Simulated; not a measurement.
**H_O in ZnO (P6_3mc), charge +2**

Aim: the structure, spin and electronic states of H_O in ZnO (P6_3mc) with charge +2. The model is a cell of 72 host atoms with 1 O taken out and 1 H put in.

Main program and level: unnamed code; plane-wave PAW DFT, r2SCAN and HSE06; relaxation and single points of a defect supercell at fixed charge in a uniform background.

Most raw output is cut from this account.

## (1) The starting structure

The cell holds 72 atoms: 36 Zn, 35 O and 1 H. Cell: a = 9.705 Å, b = 9.705 Å, c = 10.424 Å, α = 90.0°, β = 90.0°, γ = 120.0°. It derives from ZnO (space group P6_3mc). Nearest the centre at fractional (0.556, 0.444, 0.440): H35 at 0.00 Å, Zn62 at 1.97 Å, Zn30 at 1.97 Å, Zn38 at 1.97 Å, Zn33 at 1.98 Å, O60 at 3.21 Å, O64 at 3.21 Å, O28 at 3.21 Å. The cell carries charge +2.

Coordinates:

Known beforehand: the electronic dielectric constant, (5.30, 5.30, 5.34), and the static one, (10.11, 10.11, 10.97), computed on the host (DFPT, PBEsol).

The cell's shortest repeat is 9.7 Å.

The run is spin-polarised, with the moment locked to 1 μB.

## (2) Relaxation, r2SCAN

Each atom starts 0.05 Å or so off its site in a random direction: a symmetric start keeps its symmetry, and would miss off-centre moves and Jahn–Teller distortions. Forces are taken at one point at (¼, ¼, ¼). The cell holds 2 electrons fewer than the neutral one, with a uniform background that keeps it neutral on the whole. The electron count is odd, so at least one spin is unpaired; this run locks the moment at 1 μB.

Contents of qp2_M1.relax/input.yaml:

```yaml
crystal:
  lattice:
    - [3.23489536, 0.0, 0.0]
    - [-1.61744768, 2.80150156, 0.0]
    - [0.0, 0.0, 5.21220825]
  atoms:
    - { symbol: Zn, position: [0.666667, 0.333333, 0.500418] }
    - { symbol: Zn, position: [0.333333, 0.666667, 0.000418] }
    - { symbol: O, position: [0.666667, 0.333333, 0.879892] }
    - { symbol: O, position: [0.333333, 0.666667, 0.379892] }
  supercell: [3, 3, 2]
  defects: [{ substitution: { at: 34, symbol: H } }]
total_charge: 2
basis:
  ecutwfc: 500
  xc_grid: 2
hamiltonian:
  xc: r2scan
  pseudopotentials: { kind: paw, paw: { folder: soft_1 } }
kpoints:
  mp_grid: { grid: [1, 1, 1], shift: [0.25, 0.25, 0.25] }
magnetization:
  spin_polarized: true
  initial_magnetization: 1
  spin_locking: { lock_magnetization: hard }
scf:
  occupations: { method: fixed }
  max_iter: 60
output:
  forces: true
  charged_corrections:
    epsilon: [5.3, 5.3, 5.34]
    static_epsilon: [10.11, 10.11, 10.97]
    defect_position: [0.555556, 0.444444, 0.439946]
relax:
  f_tol: 0.02
  max_steps: 60
  random_displacement: { amplitude: 0.05, seed: 541 }
checkpoint:
  write: "../qp2_M1.relax.run"
  compress: false
  write_wavefunctions: true
  write_every: 100000
```

Launch:

```bash
> dft run input.yaml --threads 32 --pin off --max-ram 84787MiB --backend cuda --events-out ev --progress --plain --runs-dir out --max-vram 78GiB
```

It took 10 s on 1 × NVIDIA GB200 with 32 threads of Arm Neoverse V2, shared host; peak memory 2.3 GiB; 35 s of CPU time.

Step by step:

| step | energy less that of the first step (eV) | largest force component (eV/Å) |
| --- | --- | --- |
| 1 | 0.0000 | 1.1680 |
| 2 | -0.8294 | 0.7304 |
| 3 | -1.3493 | 0.0881 |
| 4 | -1.3563 | 0.0299 |
| 5 | -1.3581 | 0.0191 |
| 6 | -1.3588 | 0.0194 |

The atoms that moved most (Å, from the sites as typed, ahead of the random displacement):

| atom | dx | dy | dz | length |
| --- | --- | --- | --- | --- |
| Zn33 | -0.003 | 0.002 | -0.084 | 0.084 |
| Zn62 | 0.058 | 0.035 | 0.027 | 0.072 |
| Zn30 | -0.003 | -0.053 | 0.019 | 0.056 |
| H35 | -0.030 | 0.014 | 0.032 | 0.046 |
| Zn37 | -0.002 | 0.002 | 0.045 | 0.045 |
| O39 | 0.000 | 0.001 | 0.036 | 0.036 |
| O60 | -0.008 | -0.003 | 0.034 | 0.035 |
| O28 | -0.001 | 0.010 | 0.033 | 0.034 |

The largest force component ends at 0.0194 eV/Å, within the tolerance of 0.02 eV/Å. The energy fell by 1.36 eV, counted from the randomly displaced start.

Neighbours of H35 at the end:

| atom | distance (Å) |
| --- | --- |
| Zn38 | 1.960 |
| Zn30 | 2.030 |
| Zn62 | 2.051 |
| Zn33 | 2.094 |
| O40 | 3.133 |
| O32 | 3.163 |
| O64 | 3.172 |
| O11 | 3.181 |
| O43 | 3.183 |
| O36 | 3.184 |
| O28 | 3.208 |
| O60 | 3.210 |
| O3 | 3.213 |
| O67 | 3.220 |

## (3) Single point

Defect states can disperse in a cell of this size, so the energy is taken again at a 2×2×2 shifted mesh, on the relaxed structure. This run also reports how far each state near the gap is spread, and the spin density at the nuclei.

The sampling is now a 2×2×2 shifted mesh.

Contents of qp2_M1.semi/input.yaml:

```yaml
crystal:
  checkpoint: "../qp2_M1.relax.run"
  host: checkpoint
total_charge: 2
basis:
  ecutwfc: 500
  xc_grid: 2
hamiltonian:
  xc: r2scan
  pseudopotentials: { kind: paw, paw: { folder: soft_1 } }
kpoints:
  mp_grid: { grid: [2, 2, 2], shift: [0.5, 0.5, 0.5] }
magnetization:
  spin_polarized: true
  initial_magnetization: 1
  spin_locking: { lock_magnetization: hard }
scf:
  occupations: { method: fixed }
  max_iter: 60
output:
  forces: true
  charged_corrections:
    epsilon: [5.3, 5.3, 5.34]
    static_epsilon: [10.11, 10.11, 10.97]
    defect_position: [0.555556, 0.444444, 0.439946]
  eigenvalues: true
  eigenstates: { localisation: true }
  efg: {}
checkpoint:
  read: "../qp2_M1.relax.run"
  write: "../qp2_M1.semi.run"
  compress: false
  write_wavefunctions: false
  write_every: 100000
```

Run time: 9.1 s. Hardware: 1 × NVIDIA GB200 with 32 threads; peak memory 2.4 GiB.

Under r2SCAN at a 2×2×2 shifted mesh the largest force component on this structure is 0.03 eV/Å.

From eigenstates.tsv, first k-point; energies on the run's zero. The participation number counts the atoms that a state is spread over, of 72; bands count from 0.

| spin | band | energy (eV) | occupation | participation | largest share on | share |
| --- | --- | --- | --- | --- | --- | --- |
| down | 314 | 6.295 | 1.00 | 50.1 | O39 | 0.04 |
| down | 315 | 6.347 | 1.00 | 45.3 | O72 | 0.05 |
| down | 316 | 6.397 | 1.00 | 56.4 | O47 | 0.03 |
| down | 317 | 6.413 | 1.00 | 52.0 | O51 | 0.04 |
| down | 318 | 6.435 | 1.00 | 50.6 | O63 | 0.04 |
| down | 319 | 6.547 | 1.00 | 55.1 | O51 | 0.03 |
| down | 320 | 6.635 | 0.00 | 55.4 | O23 | 0.03 |
| down | 321 | 9.444 | 0.00 | 68.6 | Zn62 | 0.03 |
| down | 322 | 10.136 | 0.00 | 52.6 | H35 | 0.04 |
| down | 323 | 10.173 | 0.00 | 50.7 | H35 | 0.05 |
| down | 324 | 10.727 | 0.00 | 61.8 | Zn69 | 0.03 |
| up | 315 | 6.290 | 1.00 | 45.9 | O72 | 0.05 |
| up | 316 | 6.347 | 1.00 | 54.9 | O47 | 0.04 |
| up | 317 | 6.379 | 1.00 | 53.6 | O31 | 0.03 |
| up | 318 | 6.386 | 1.00 | 53.3 | O44 | 0.03 |
| up | 319 | 6.519 | 1.00 | 55.3 | O51 | 0.03 |
| up | 320 | 6.575 | 1.00 | 57.4 | O23 | 0.03 |
| up | 321 | 9.424 | 0.00 | 68.8 | Zn62 | 0.03 |
| up | 322 | 10.116 | 0.00 | 52.9 | H35 | 0.04 |
| up | 323 | 10.155 | 0.00 | 50.6 | H35 | 0.05 |
| up | 324 | 10.709 | 0.00 | 61.7 | Zn69 | 0.03 |
| up | 325 | 10.864 | 0.00 | 30.8 | H35 | 0.09 |

The largest moments in the atoms' spheres: O23 0.04, O55 0.03, O71 0.03, O7 0.03, O15 0.03, O47 0.03 μB.

Contact couplings A = (2/3) μ0 ge μB gN μN ρs / (2S h), for each element's most abundant magnetic isotope:

| atom | isotope | distance from the centre (Å) | contact spin density (e/Å³) | A (MHz) |
| --- | --- | --- | --- | --- |
| Zn2 | 67Zn | 5.92 | -0.224 | -9.3 |
| Zn66 | 67Zn | 5.92 | -0.223 | -9.3 |
| Zn50 | 67Zn | 5.92 | -0.223 | -9.2 |
| Zn18 | 67Zn | 6.74 | -0.215 | -8.9 |
| Zn10 | 67Zn | 6.74 | -0.214 | -8.9 |
| Zn42 | 67Zn | 6.74 | -0.213 | -8.8 |
| Zn53 | 67Zn | 6.47 | -0.190 | -7.9 |
| Zn21 | 67Zn | 6.46 | -0.182 | -7.6 |
| Zn26 | 67Zn | 4.94 | -0.175 | -7.3 |
| Zn58 | 67Zn | 4.94 | -0.175 | -7.3 |

## (4) Relaxing the atoms, HSE06

A change of functional changes the forces, most of all where a carrier localises, so the structure is relaxed again under HSE06.

The sampling is now one point at (¼, ¼, ¼).

Contents of qp2_M1.hrelax/input.yaml:

```yaml
crystal:
  checkpoint: "../qp2_M1.relax.run"
  host: checkpoint
total_charge: 2
basis:
  ecutwfc: 420
  xc_grid: 2
hamiltonian:
  xc: hse06
  pseudopotentials: { kind: paw, paw: { folder: soft_1 } }
kpoints:
  mp_grid: { grid: [1, 1, 1], shift: [0.25, 0.25, 0.25] }
magnetization:
  spin_polarized: true
  initial_magnetization: 1
  spin_locking: { lock_magnetization: hard }
scf:
  occupations: { method: fixed }
  max_iter: 60
output:
  forces: true
  charged_corrections:
    epsilon: [5.3, 5.3, 5.34]
    static_epsilon: [10.11, 10.11, 10.97]
    defect_position: [0.555556, 0.444444, 0.439946]
relax:
  f_tol: 0.03
  max_steps: 40
  escape_saddle: false
checkpoint:
  write: "../qp2_M1.hrelax.run"
  compress: false
  write_wavefunctions: true
  write_every: 100000
```

Elapsed: 40 s, on 1 × NVIDIA GB200 with 32 threads; peak memory 2.8 GiB; 2.6 min of CPU time.

Step by step:

| step | energy less that of the first step (eV) | largest force component (eV/Å) |
| --- | --- | --- |
| 1 | 0.0000 | 0.1023 |
| 2 | -0.0033 | 0.0410 |
| 3 | -0.0046 | 0.0132 |

The atoms that moved most (Å):

| atom | dx | dy | dz | length |
| --- | --- | --- | --- | --- |
| Zn33 | -0.001 | -0.001 | -0.018 | 0.018 |
| Zn30 | 0.002 | -0.015 | 0.004 | 0.015 |
| Zn38 | -0.011 | 0.008 | 0.003 | 0.014 |
| Zn62 | 0.012 | 0.006 | 0.003 | 0.014 |
| H35 | 0.009 | -0.007 | -0.003 | 0.012 |
| Zn37 | -0.001 | 0.000 | -0.006 | 0.006 |

The largest force component ends at 0.0132 eV/Å, within the tolerance of 0.03 eV/Å. The energy fell by 0.00 eV.

Neighbours of H35 at the end:

| atom | distance (Å) |
| --- | --- |
| Zn38 | 1.986 |
| Zn30 | 2.040 |
| Zn62 | 2.061 |
| Zn33 | 2.108 |
| O40 | 3.145 |
| O32 | 3.165 |
| O64 | 3.174 |
| O11 | 3.192 |
| O36 | 3.193 |
| O43 | 3.196 |
| O28 | 3.205 |
| O60 | 3.207 |
| O3 | 3.212 |
| O67 | 3.222 |
| O27 | 3.231 |
| O59 | 3.236 |

## (5) Levels and charges at this geometry

This run also reports how far each state near the gap is spread, and the spin density at the nuclei.

Contents of qp2_M1.hyb/input.yaml:

```yaml
crystal:
  checkpoint: "../qp2_M1.hrelax.run"
  host: checkpoint
total_charge: 2
basis:
  ecutwfc: 420
  xc_grid: 2
hamiltonian:
  xc: hse06
  pseudopotentials: { kind: paw, paw: { folder: soft_1 } }
kpoints:
  mp_grid: { grid: [1, 1, 1], shift: [0.25, 0.25, 0.25] }
magnetization:
  spin_polarized: true
  initial_magnetization: 1
  spin_locking: { lock_magnetization: hard }
scf:
  occupations: { method: fixed }
  max_iter: 60
output:
  forces: true
  charged_corrections:
    epsilon: [5.3, 5.3, 5.34]
    static_epsilon: [10.11, 10.11, 10.97]
    defect_position: [0.555556, 0.444444, 0.439946]
  eigenvalues: true
  eigenstates: { localisation: true }
  efg: {}
checkpoint:
  read: "../qp2_M1.hrelax.run"
  write: "../qp2_M1.hyb.run"
  compress: false
  write_wavefunctions: false
  write_every: 100000
```

Elapsed: 20 s, on 1 × NVIDIA GB200 with 32 threads; peak memory 3 GiB.

Under HSE06 at one point at (¼, ¼, ¼), the highest filled state is spin down, spread over 50 of 72 atoms, and the lowest empty one, 0.39 eV above it, is spin down, spread over 44 of 72 atoms.

The largest moments in the atoms' spheres: O23 0.06, O71 0.05, O7 0.05, O55 0.05, O47 0.04, O15 0.04 μB.

Contact couplings A = (2/3) μ0 ge μB gN μN ρs / (2S h), for each element's most abundant magnetic isotope:

| atom | isotope | distance from the centre (Å) | contact spin density (e/Å³) | A (MHz) |
| --- | --- | --- | --- | --- |
| Zn18 | 67Zn | 6.74 | -0.414 | -17.2 |
| Zn2 | 67Zn | 5.92 | -0.379 | -15.8 |
| Zn66 | 67Zn | 5.92 | -0.369 | -15.3 |
| Zn50 | 67Zn | 5.92 | -0.337 | -14.0 |
| Zn10 | 67Zn | 6.74 | -0.309 | -12.8 |

## (6) What came out

| Quantity | Value |
| --- | --- |
| charge | +2 |
| total moment | 1.00 μB, locked in the input |
| energy gained in the first finished relaxation of this state as set up | 1.36 eV, from the randomly displaced start |
| largest displacement from the ideal sites (HSE06) | 0.10 Å, counted against the far atoms |
| neighbours of H35 (HSE06) | Zn 1.99, Zn 2.04, Zn 2.06, Zn 2.11, O 3.15, O 3.16, O 3.17, O 3.19, O 3.19, O 3.20, O 3.20, O 3.21, O 3.21, O 3.22 Å |
| move of H35 off its site | 0.04 Å |
| states at the filling edge (r2SCAN, 2×2×2 shifted mesh) | highest filled above lowest empty |
| largest moment in an atom's sphere (r2SCAN, 2×2×2 shifted mesh) | 0.04 μB on O23, 7.6 Å from the centre |
| highest filled state at the first k-point (HSE06, one point at (¼, ¼, ¼)) | spin down, spread over 50 of 72 atoms |
| lowest empty state at the first k-point (HSE06, one point at (¼, ¼, ¼)) | 0.39 eV above it, spin down, spread over 44 of 72 atoms |
| largest moment in an atom's sphere (HSE06, one point at (¼, ¼, ¼)) | 0.06 μB on O23, 7.6 Å from the centre |

What this shows: At charge +2 the cell relaxes by 1.36 eV from its start (a figure that depends in part on that start) in its first finished relaxation; after the last one (HSE06) atoms stand up to 0.10 Å from the ideal sites; at the first k-point (HSE06, one point at (¼, ¼, ¼)) the highest filled state is spread over 50 of 72 atoms and the lowest empty one lies 0.39 eV above it. The energy fell by 1.359 eV from the randomly displaced start; against the sites as typed, Zn33 ends farthest off, by 0.08 Å. Under r2SCAN at a 2×2×2 shifted mesh, the highest filled level lies above the lowest empty one, over k-points or spin channels, which fixed occupations don't describe. Under r2SCAN at a 2×2×2 shifted mesh, the place-levels run that reads this state adds a band-filling term of -0.44 eV, which it does where it finds carriers beyond a band edge of the host. Under r2SCAN the spin or a carrier reads as spread out; as far as it is, those hyperfine couplings shrink as the cell grows and aren't those of a centre alone. Under HSE06, first to last step the energy falls by 0.005 eV; the largest move, 0.018 Å, is that of Zn33. Under HSE06 the spin or a carrier reads as spread out; as far as it is, those hyperfine couplings shrink as the cell grows and aren't those of a centre alone. Limits (HSE06 results): one k-point off the zone centre stands for the whole zone.

[Logs are printed without paths, hosts, clocks, repeated set-up lines and the standing remarks that a program may print on its own settings, such as how far it seeks lower states.]

[Hosts, paths, dates, database ids (printed as entryN), source tags and the programs' standing remarks are cut or masked in the printed files.]

[A defect's name tells the site on which it was built; relaxed atoms can leave that site.]

[For some hosts the program warned that the k-mesh of the response run may be too coarse for force constants and the static dielectric constant; such warnings are not shown here.]
